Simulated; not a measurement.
**Li2HN (R3m): relaxing the cell for a phonon run**

Task: relax Li2HN (R3m) tightly.

Calculated with an electronic-structure code; DFT LDA, scalar-relativistic, plane waves, PAW; PAW set soft_1.

Report form: the programs' logs are mostly left out.

**1. Set-up**

It takes space group R3m (No. 160, trigonal). Conventional cell: a = 3.603 Å, b = 3.603 Å, c = 9.097 Å, α = 90.00°, β = 90.00°, γ = 120.00°. Nearest to Li lie 1 H at 1.76 Å and 3 N at 2.09 Å. Nearest to Li lie 4 N at 2.07 to 2.29 Å and 3 H at 2.08 Å. Nearest to H lie 1 N at 1.03 Å and 4 Li at 1.76 to 2.08 Å. Nearest to N lie 1 H at 1.03 Å and 7 Li at 2.07 to 2.29 Å. Farther neighbours and most contacts between anions are not listed.

Structure file:

```
Li H N
1.0
     1.80155    1.04013    3.03234
    -1.80155    1.04013    3.03234
     0.00000   -2.08025    3.03234
Li H N
2 1 1
Direct
  0.28221 0.28221 0.28221
  0.74725 0.74725 0.74725
  0.08852 0.08852 0.08852
  0.97503 0.97503 0.97503
```

**2. Probe on a coarse mesh**

A quick single point on a coarse mesh tells whether the cell has a gap and how far it is from rest, which sets the k mesh and smearing that follow.

The input, input.yaml:

```yaml
crystal:
  lattice:
    - [1.8015508543, 1.0401258707, 3.0323412269]
    - [-1.8015508543, 1.0401258707, 3.0323412269]
    - [0.0, -2.0802517414, 3.0323412269]
  atoms:
    - { symbol: Li, position: [0.28221, 0.28221, 0.28221] }
    - { symbol: Li, position: [0.747246, 0.747246, 0.747246] }
    - { symbol: H, position: [0.088517, 0.088517, 0.088517] }
    - { symbol: "N", position: [0.975026, 0.975026, 0.975026] }
kpoints:
  mp_grid: { grid: [6, 6, 6] }
hamiltonian:
  xc: lda
  pseudopotentials: { kind: paw, paw: { folder: soft_1 }, xc_functional: pbe }
scf:
  occupations: { method: gaussian, width: 0.1 }
output:
  forces: true
  stress: true
  eigenvalues: true
```

The run is started by

```console
$ dft run input.yaml --threads 4 --pin off --max-ram 10240MiB --backend cpu --events-out ev --progress --plain --runs-dir out
```

Elapsed: 0.34 s, on 4 threads of Intel Xeon Platinum 8375C at 2.90GHz (Ice Lake), shared host; peak memory 0.48 GiB; 0.95 s of CPU time.

This step gave:

```
pressure           : -4.740 GPa
gap on the k-mesh  : 2.450 eV
volume per atom    : 8.523 Å³
direct gap on mesh : 2.450 eV
```

The coarse mesh shows a gap of 2.45 eV and a pressure of -4.7 GPa.

**3. Bringing the structure to rest**

The cell and atoms are relaxed, since residual forces and stress would shift the frequencies.

input.yaml, the sections that differ from step 2:

```yaml
kpoints:
  mp_grid: { grid: [9, 9, 9] }
scf:
  occupations: { method: gaussian, width: 0.02 }
output:
  forces: true
  stress: true
  eigenvalues: true
  write_density: true
  write_potential: true
  elf: true
  volumetric_format: npy
relax:
  adjacent_minimum: "off"
  f_tol: 0.005
  max_steps: 80
  cell: { stress_tol: 0.05 }
# crystal, hamiltonian: as in step 2
```

Run time: 4.9 s. Hardware: 4 threads; peak memory 0.57 GiB; 17 s of CPU time.

Step by step:

| step | energy less that of the first step (eV) | largest force component (eV/Å) | pressure (GPa) | volume (Å³) |
| --- | --- | --- | --- | --- |
| 1 | 0.0000 | 0.1123 | -4.74 | 34.09 |
| 2 | -0.0355 | 0.0529 | -2.79 | 32.73 |
| 3 | -0.0535 | 0.0105 | 0.39 | 30.95 |
| 4 | -0.0534 | 0.0035 | -0.02 | 31.14 |
| 5* | -0.0497 | 0.0036 | -0.20 | 31.14 |
| 6 | -0.0500 | 0.0030 | -0.01 | 31.04 |
| 7* | -0.0498 | 0.0031 | -0.01 | 31.04 |

Relaxation steps marked * repeat the geometry before them on a plane-wave basis chosen anew for their cell, so energy and pressure can jump there.

The run keeps the 6 symmetry operations that it works with, so distortions that break them were not tested.

| conventional cell, symmetrised | before | after | change |
| --- | --- | --- | --- |
| a (Å) | 3.603 | 3.498 | -2.9 % |
| b (Å) | 3.603 | 3.498 | -2.9 % |
| c (Å) | 9.097 | 8.789 | -3.4 % |
| volume (Å³/atom) | 8.52 | 7.76 | -9.0 % |

The atoms that moved most (Å, as changes of fractional coordinates times the final cell):

| atom | dx | dy | dz | length |
| --- | --- | --- | --- | --- |
| H3 | 0.000 | 0.000 | 0.017 | 0.017 |
| N4 | 0.000 | 0.000 | -0.015 | 0.015 |
| Li2 | 0.000 | 0.000 | -0.014 | 0.014 |
| Li1 | 0.000 | 0.000 | 0.012 | 0.012 |

Final coordinates:

```xyz
4
Lattice="1.7488 1.0097 2.9298 -1.7488 1.0097 2.9298 0.0000 -2.0194 2.9298" Properties=species:S:1:pos:R:3 pbc="T T T"
Li    0.0000    0.0000    2.4925
Li    0.0000    0.0000    6.5538
H     0.0000    0.0000    0.7947
N     0.0000    0.0000    8.5553
```

This step gave:

- pressure: -0.01255 GPa
- gap on the k-mesh: 2.889 eV
- volume per atom: 7.760 Å³
- direct gap on mesh: 2.889 eV

Valence density in the ac plane of the conventional cell at fractional y = 0.000, with atoms of Li and H and N within 0.2 Å of it. It is the smooth field of the valence electrons, not physical close to the nuclei.

Values in e/Å³, 24 rows by 14 columns, each cell a mean:
```
2.5 1.9 1.0 0.5 0.2 0.1 0.1 0.1 0.1 0.2 0.3 0.6 1.4 2.2
2.0 1.3 0.6 0.3 0.2 0.1 0.1 0.1 0.1 0.1 0.2 0.4 0.8 1.6
1.2 0.7 0.3 0.2 0.1 0.1 0.0 0.0 0.1 0.1 0.1 0.2 0.4 0.9
0.3 0.2 0.1 0.1 0.1 0.1 0.1 0.1 0.1 0.1 0.1 0.1 0.2 0.2
0.1 0.1 0.1 0.1 0.1 0.1 0.1 0.1 0.1 0.1 0.1 0.1 0.1 0.1
2.7 1.4 0.2 0.1 0.1 0.2 0.2 0.2 0.2 0.1 0.1 0.1 0.5 1.9
8.4 4.5 0.7 0.2 0.2 0.3 0.3 0.3 0.3 0.2 0.2 0.2 1.8 6.0
3.7 1.9 0.3 0.1 0.2 0.3 0.3 0.4 0.3 0.2 0.2 0.1 0.7 2.6
0.2 0.1 0.1 0.1 0.1 0.2 0.2 0.3 0.2 0.2 0.1 0.1 0.1 0.1
0.0 0.0 0.1 0.1 0.1 0.1 0.2 0.2 0.1 0.1 0.1 0.1 0.0 0.0
0.0 0.0 0.0 0.0 0.1 0.1 0.1 0.1 0.1 0.1 0.1 0.0 0.0 0.0
0.0 0.0 0.0 0.0 0.1 0.1 0.1 0.1 0.1 0.1 0.0 0.0 0.0 0.0
0.0 0.0 0.0 0.1 0.1 0.1 0.1 0.1 0.1 0.1 0.1 0.0 0.0 0.0
0.0 0.0 0.1 0.1 0.1 0.2 0.2 0.2 0.2 0.2 0.1 0.1 0.1 0.0
0.1 0.1 0.1 0.1 0.2 0.3 0.3 0.4 0.3 0.2 0.2 0.1 0.1 0.1
0.1 0.1 0.1 0.1 0.2 0.3 0.3 0.4 0.3 0.2 0.2 0.1 0.1 0.1
2.3 1.2 0.2 0.1 0.2 0.2 0.2 0.3 0.2 0.2 0.1 0.1 0.5 1.6
8.1 4.4 0.7 0.1 0.1 0.1 0.1 0.2 0.1 0.1 0.1 0.2 1.7 5.9
4.3 2.2 0.3 0.1 0.1 0.1 0.1 0.1 0.1 0.1 0.1 0.1 0.8 3.0
0.4 0.2 0.1 0.1 0.1 0.1 0.1 0.1 0.1 0.1 0.1 0.1 0.1 0.3
0.4 0.4 0.3 0.2 0.1 0.1 0.1 0.0 0.1 0.1 0.1 0.2 0.3 0.4
1.6 1.3 0.7 0.4 0.2 0.1 0.1 0.1 0.1 0.1 0.3 0.5 0.9 1.4
3.2 2.9 1.7 0.7 0.3 0.2 0.1 0.1 0.1 0.2 0.4 1.0 2.2 3.1
3.2 3.1 1.8 0.8 0.3 0.2 0.1 0.1 0.1 0.2 0.5 1.0 2.4 3.3
```
Columns run along a (3.5 Å), rows up along c (8.8 Å), edges of the conventional cell, whose origin can differ from the input's. Atoms in or near the plane, at fractional coordinates: Li at (0.00, 0.72), Li at (0.00, 0.25), H at (0.00, 0.91), N at (0.00, 0.03).

ELF in the ac plane of the conventional cell at fractional y = 0.000, with atoms of Li and H and N within 0.2 Å of it. It is the smooth field of the valence electrons, not physical close to the nuclei.

Values, 24 rows by 14 columns, each cell a mean:
```
0.67 0.72 0.73 0.68 0.57 0.33 0.13 0.07 0.18 0.43 0.61 0.71 0.74 0.70
0.95 0.90 0.74 0.54 0.36 0.16 0.07 0.04 0.09 0.23 0.42 0.61 0.82 0.92
0.95 0.90 0.67 0.38 0.18 0.07 0.04 0.03 0.05 0.10 0.24 0.48 0.78 0.93
0.58 0.51 0.31 0.15 0.09 0.09 0.10 0.10 0.10 0.08 0.10 0.19 0.40 0.55
0.12 0.08 0.05 0.07 0.16 0.28 0.36 0.39 0.34 0.24 0.12 0.06 0.06 0.09
0.51 0.33 0.06 0.10 0.33 0.57 0.66 0.68 0.64 0.50 0.23 0.06 0.14 0.41
0.92 0.68 0.15 0.13 0.45 0.70 0.77 0.78 0.76 0.64 0.32 0.08 0.32 0.82
0.62 0.38 0.08 0.17 0.49 0.68 0.73 0.74 0.72 0.63 0.37 0.10 0.16 0.49
0.10 0.05 0.06 0.21 0.41 0.50 0.52 0.52 0.52 0.48 0.34 0.14 0.04 0.06
0.02 0.03 0.08 0.16 0.24 0.27 0.28 0.28 0.28 0.26 0.22 0.13 0.05 0.03
0.03 0.04 0.06 0.08 0.10 0.11 0.12 0.12 0.12 0.11 0.10 0.08 0.05 0.04
0.03 0.04 0.05 0.06 0.07 0.08 0.08 0.08 0.08 0.08 0.07 0.05 0.04 0.03
0.04 0.05 0.08 0.14 0.20 0.26 0.28 0.29 0.28 0.24 0.18 0.11 0.07 0.05
0.05 0.07 0.15 0.28 0.42 0.52 0.56 0.57 0.55 0.49 0.37 0.23 0.11 0.06
0.04 0.07 0.17 0.37 0.56 0.66 0.69 0.70 0.69 0.63 0.50 0.29 0.12 0.06
0.05 0.05 0.11 0.30 0.54 0.66 0.69 0.70 0.69 0.63 0.47 0.22 0.07 0.05
0.49 0.29 0.07 0.14 0.37 0.53 0.58 0.59 0.57 0.49 0.28 0.09 0.13 0.38
0.94 0.74 0.18 0.05 0.17 0.33 0.40 0.42 0.38 0.28 0.12 0.05 0.39 0.85
0.70 0.47 0.11 0.03 0.07 0.15 0.20 0.22 0.19 0.12 0.05 0.03 0.23 0.56
0.17 0.14 0.12 0.11 0.09 0.08 0.08 0.09 0.08 0.08 0.10 0.11 0.13 0.15
0.54 0.56 0.55 0.47 0.32 0.15 0.07 0.05 0.09 0.21 0.38 0.51 0.56 0.55
0.73 0.78 0.81 0.77 0.62 0.31 0.10 0.06 0.15 0.43 0.69 0.80 0.81 0.76
0.37 0.61 0.83 0.85 0.74 0.42 0.14 0.07 0.21 0.56 0.79 0.86 0.77 0.51
0.17 0.46 0.77 0.81 0.72 0.43 0.16 0.09 0.23 0.57 0.77 0.82 0.69 0.34
```
Columns run along a (3.5 Å), rows up along c (8.8 Å), edges of the conventional cell, whose origin can differ from the input's. Atoms in or near the plane, at fractional coordinates: Li at (0.00, 0.72), Li at (0.00, 0.25), H at (0.00, 0.91), N at (0.00, 0.03).

Electrostatic potential energy in the ac plane of the conventional cell at fractional y = 0.000, with atoms of Li and H and N within 0.2 Å of it. With pseudopotentials it is smooth inside the atoms' cores, unlike the true potential.

Ten even steps from '_' (-35 eV) to '@' (7 eV), each cell a mean:
```
__::**@@@@@@@@@@@@@@@@%%++..
__--%%@@@@@@@@%%@@@@@@@@##::
..==%%@@@@@@@@@@@@@@@@@@##--
##%%%%@@@@@@@@@@@@@@@@@@%%##
####%%@@@@@@@@@@@@@@@@@@%%##
::==**%%@@@@@@@@@@@@@@%%++--
__..++%%@@@@@@@@@@@@@@##--__
::--**%%@@@@@@@@@@@@@@%%++::
**##%%@@@@@@@@@@@@@@@@@@%%##
@@@@@@@@@@@@@@@@@@@@@@@@@@@@
@@@@@@@@@@@@@@@@@@@@@@@@@@@@
@@@@@@@@@@@@@@@@@@@@@@@@@@@@
@@@@@@@@@@@@@@@@@@@@@@@@@@@@
@@@@@@@@@@@@@@@@@@@@@@@@@@@@
@@@@@@@@@@@@@@@@@@@@@@@@@@@@
%%%%@@@@@@@@@@@@@@@@@@@@%%%%
--==##%%@@@@@@@@@@@@@@%%**==
__..++%%@@@@@@@@@@@@%%##--__
..--**%%@@@@@@@@@@@@@@##==::
**##%%@@@@@@@@@@@@@@@@@@%%##
%%@@@@@@@@@@@@@@@@@@@@@@@@@@
==++%%@@@@@@@@@@@@@@@@@@##++
____==%%@@@@@@@@@@@@@@##::__
____--%%@@@@@@@@@@@@@@##..__
```
Columns run along a (3.5 Å; values clipped at the 3rd and 97th percentile), rows up along c (8.8 Å), edges of the conventional cell, whose origin can differ from the input's. Atoms in or near the plane, at fractional coordinates: Li at (0.00, 0.72), Li at (0.00, 0.25), H at (0.00, 0.91), N at (0.00, 0.03).

In this step the volume went from 8.52 to 7.76 Å³/atom.

**4. Relaxation**

The relaxation is repeated from its end on the same settings, as a check that it has come to rest.

input.yaml, the sections that differ from step 3:

```yaml
crystal:
  lattice:
    - [1.748820175, 1.0096817988, 2.9298144982]
    - [-1.748820175, 1.0096817988, 2.9298144982]
    - [0.0, -2.0193635977, 2.9298144982]
  atoms:
    - { symbol: Li, position: [0.2835791428, 0.2835791428, 0.2835791428] }
    - { symbol: Li, position: [0.7456431609, 0.7456431609, 0.7456431609] }
    - { symbol: H, position: [0.0904111664, 0.0904111664, 0.0904111664] }
    - { symbol: "N", position: [0.9733655299, 0.9733655299, 0.9733655299] }
# kpoints, hamiltonian, scf, output, relax: as in step 3
```

Run time: 1.4 s. Hardware: 4 threads; peak memory 0.56 GiB; 4.8 s of CPU time.

Little changed from the start: no atom moved by 0.005 Å and no cell edge by 0.1 %.

Valence density in the ac plane of the conventional cell at fractional y = 0.000, with atoms of Li and H and N within 0.2 Å of it. It is the smooth field of the valence electrons, not physical close to the nuclei.

Ten steps, logarithmic in the rise over the least value, from '0' (0.0 e/Å³) to '9' (8.4 e/Å³), each cell a mean:
```
76542111123467
66431100012356
54321000001235
22110000000122
11101111111111
76211222211146
98422233322269
86312233322147
21111222221111
00001122111000
00000111100000
00000011100000
00000111110000
00011222221000
00112233322100
11112233322111
75212222221136
98411112111169
87310111100157
32110000000112
33221000011233
66432100112456
77643211123577
77653211123577
```
Columns run along a (3.5 Å), rows up along c (8.8 Å), edges of the conventional cell, whose origin can differ from the input's. Atoms in or near the plane, at fractional coordinates: Li at (0.00, 0.72), Li at (0.00, 0.25), H at (0.00, 0.91), N at (0.00, 0.03).

Electrostatic potential energy in the ac plane of the conventional cell at fractional y = 0.000, with atoms of Li and H and N within 0.2 Å of it. With pseudopotentials it is smooth inside the atoms' cores, unlike the true potential.

Ten even steps from '0' (-35 eV) to '9' (7 eV), each cell a mean:
```
02699999999851
03899998999972
14899999999973
78899999999987
77899999999987
24689999999853
01589999999730
23689999999852
67899999999987
99999999999999
99999999999999
99999999999999
99999999999999
99999999999999
99999999999999
88999999999988
34789999999864
01589999998730
13689999999742
67899999999987
89999999999999
45899999999975
00489999999720
00389999999710
```
Columns run along a (3.5 Å; values clipped at the 3rd and 97th percentile), rows up along c (8.8 Å), edges of the conventional cell, whose origin can differ from the input's. Atoms in or near the plane, at fractional coordinates: Li at (0.00, 0.72), Li at (0.00, 0.25), H at (0.00, 0.91), N at (0.00, 0.03).

ELF in the ac plane of the conventional cell at fractional y = 0.000, with atoms of Li and H and N within 0.2 Å of it. It is the smooth field of the valence electrons, not physical close to the nuclei.

Ten even steps from '0' (0.02) to '9' (0.95), each cell a mean:
```
77775310146777
99753100024689
99731000002489
55310000000145
10001233321000
53003567652014
97114788763038
63014777763015
00014555543100
00012222222100
00000011100000
00000000000000
00011222221100
00124555553200
00135677765210
00035677764200
52013566552013
97101344321038
74000112110025
11100000000111
55543100013555
78886300147887
36887410158885
14887410258873
```
Columns run along a (3.5 Å), rows up along c (8.8 Å), edges of the conventional cell, whose origin can differ from the input's. Atoms in or near the plane, at fractional coordinates: Li at (0.00, 0.72), Li at (0.00, 0.25), H at (0.00, 0.91), N at (0.00, 0.03).

In this step the volume went from 7.76 to 7.76 Å³/atom.

**5. Tight relaxation**

Phonons need a cell at rest on their own settings, so the relaxation is repeated with tight tolerances on forces and stress on the k mesh and occupations of the first response run.

input.yaml, as its differences from that of step 4:

```diff
@@ -16,3 +16,3 @@
 scf:
-  occupations: { method: gaussian, width: 0.02 }
+  occupations: { method: fixed }
 output:
@@ -27,4 +27,4 @@
   adjacent_minimum: "off"
-  f_tol: 0.005
-  max_steps: 80
-  cell: { stress_tol: 0.05 }
+  f_tol: 0.001
+  max_steps: 60
+  cell: { stress_tol: 0.01 }
```

The job ended after 4.3 s (4 threads; peak memory 0.56 GiB).

Little changed from the start: no atom moved by 0.005 Å and no cell edge by 0.1 %.

This step gave:

```yaml
pressure: -2.28e-4 GPa
gap_on_the_k_mesh: 2.893 eV
volume_per_atom: 7.758 Å³
direct_gap_on_mesh: 2.893 eV
```

Valence density in the ac plane of the conventional cell at fractional y = 0.000, with atoms of Li and H and N within 0.2 Å of it. It is the smooth field of the valence electrons, not physical close to the nuclei.

Ten steps, logarithmic in the rise over the least value, from '0' (0.0 e/Å³) to '9' (8.4 e/Å³), each cell a mean:
```
76542111123467
66431100012356
54321000001235
22110000000122
11101111111111
76211222211146
98422233322269
86312233322147
21111222221111
00001122111000
00000111100000
00000011100000
00000111110000
00011222221000
00112233322100
11112233322111
75212222221136
98411112111169
87310111100157
32110000000112
33221000011233
66432100112456
77643211123577
77653211123577
```
Columns run along a (3.5 Å), rows up along c (8.8 Å), edges of the conventional cell, whose origin can differ from the input's. Atoms in or near the plane, at fractional coordinates: Li at (0.00, 0.72), Li at (0.00, 0.25), H at (0.00, 0.91), N at (0.00, 0.03).

Electrostatic potential energy in the ac plane of the conventional cell at fractional y = 0.000, with atoms of Li and H and N within 0.2 Å of it. With pseudopotentials it is smooth inside the atoms' cores, unlike the true potential.

Ten even steps from '_' (-35 eV) to '@' (7 eV), each cell a mean:
```
__::**@@@@@@@@@@@@@@@@%%++..
__--%%@@@@@@@@%%@@@@@@@@##::
..==%%@@@@@@@@@@@@@@@@@@##--
##%%%%@@@@@@@@@@@@@@@@@@%%##
####%%@@@@@@@@@@@@@@@@@@%%##
::==**%%@@@@@@@@@@@@@@%%++--
__..++%%@@@@@@@@@@@@@@##--__
::--**%%@@@@@@@@@@@@@@%%++::
**##%%@@@@@@@@@@@@@@@@@@%%##
@@@@@@@@@@@@@@@@@@@@@@@@@@@@
@@@@@@@@@@@@@@@@@@@@@@@@@@@@
@@@@@@@@@@@@@@@@@@@@@@@@@@@@
@@@@@@@@@@@@@@@@@@@@@@@@@@@@
@@@@@@@@@@@@@@@@@@@@@@@@@@@@
@@@@@@@@@@@@@@@@@@@@@@@@@@@@
%%%%@@@@@@@@@@@@@@@@@@@@%%%%
--==##%%@@@@@@@@@@@@@@%%**==
__..++%%@@@@@@@@@@@@%%##--__
..--**%%@@@@@@@@@@@@@@##==::
**##%%@@@@@@@@@@@@@@@@@@%%##
%%@@@@@@@@@@@@@@@@@@@@@@@@@@
==++%%@@@@@@@@@@@@@@@@@@##==
____==%%@@@@@@@@@@@@@@##::__
____--%%@@@@@@@@@@@@@@##..__
```
Columns run along a (3.5 Å; values clipped at the 3rd and 97th percentile), rows up along c (8.8 Å), edges of the conventional cell, whose origin can differ from the input's. Atoms in or near the plane, at fractional coordinates: Li at (0.00, 0.72), Li at (0.00, 0.25), H at (0.00, 0.91), N at (0.00, 0.03).

ELF in the ac plane of the conventional cell at fractional y = 0.000, with atoms of Li and H and N within 0.2 Å of it. It is the smooth field of the valence electrons, not physical close to the nuclei.

Ten even steps from '0' (0.02) to '9' (0.95), each cell a mean:
```
77775310146777
99753100024689
99731000002489
55310000000145
10001233321000
53003567652014
97114788763038
63014777763015
00014555543100
00012222222100
00000011100000
00000000000000
00011222221100
00124555553200
00135677765210
00035677764200
52013566552013
97101344321038
74000112110025
11100000000111
55543100013555
78886300147887
36887410158985
14887410258873
```
Columns run along a (3.5 Å), rows up along c (8.8 Å), edges of the conventional cell, whose origin can differ from the input's. Atoms in or near the plane, at fractional coordinates: Li at (0.00, 0.72), Li at (0.00, 0.25), H at (0.00, 0.91), N at (0.00, 0.03).

The largest force component left is 0.21 meV/Å and the pressure is 0.000 GPa, within the tolerances set. The cell now holds 7.76 Å³/atom.

**6. Summary of results**

```json
{
  "space group after relaxation (within 0.01 Å)": "R3m",
  "lattice constant a": "3.498 Å",
  "lattice constant b": "3.498 Å",
  "lattice constant c": "8.786 Å",
  "volume per atom": "7.76 Å³",
  "gap on the k-mesh": "2.89 eV"
}
```

The largest force component left is 0.21 meV/Å and the pressure is 0.000 GPa, within the tolerances set. The cell now holds 7.76 Å³/atom. The relaxation keeps the symmetry of its start, so it says nothing on stability against lower symmetry. The PAW files were made for PBE and serve the other functionals too.

[Logs are printed without paths, hosts, clocks, repeated set-up lines and the standing remarks that a program may print on its own settings, such as how far it seeks lower states.]

[Hosts, paths, dates, database ids (printed as entryN), source tags and the programs' standing remarks are cut or masked in the printed files.]
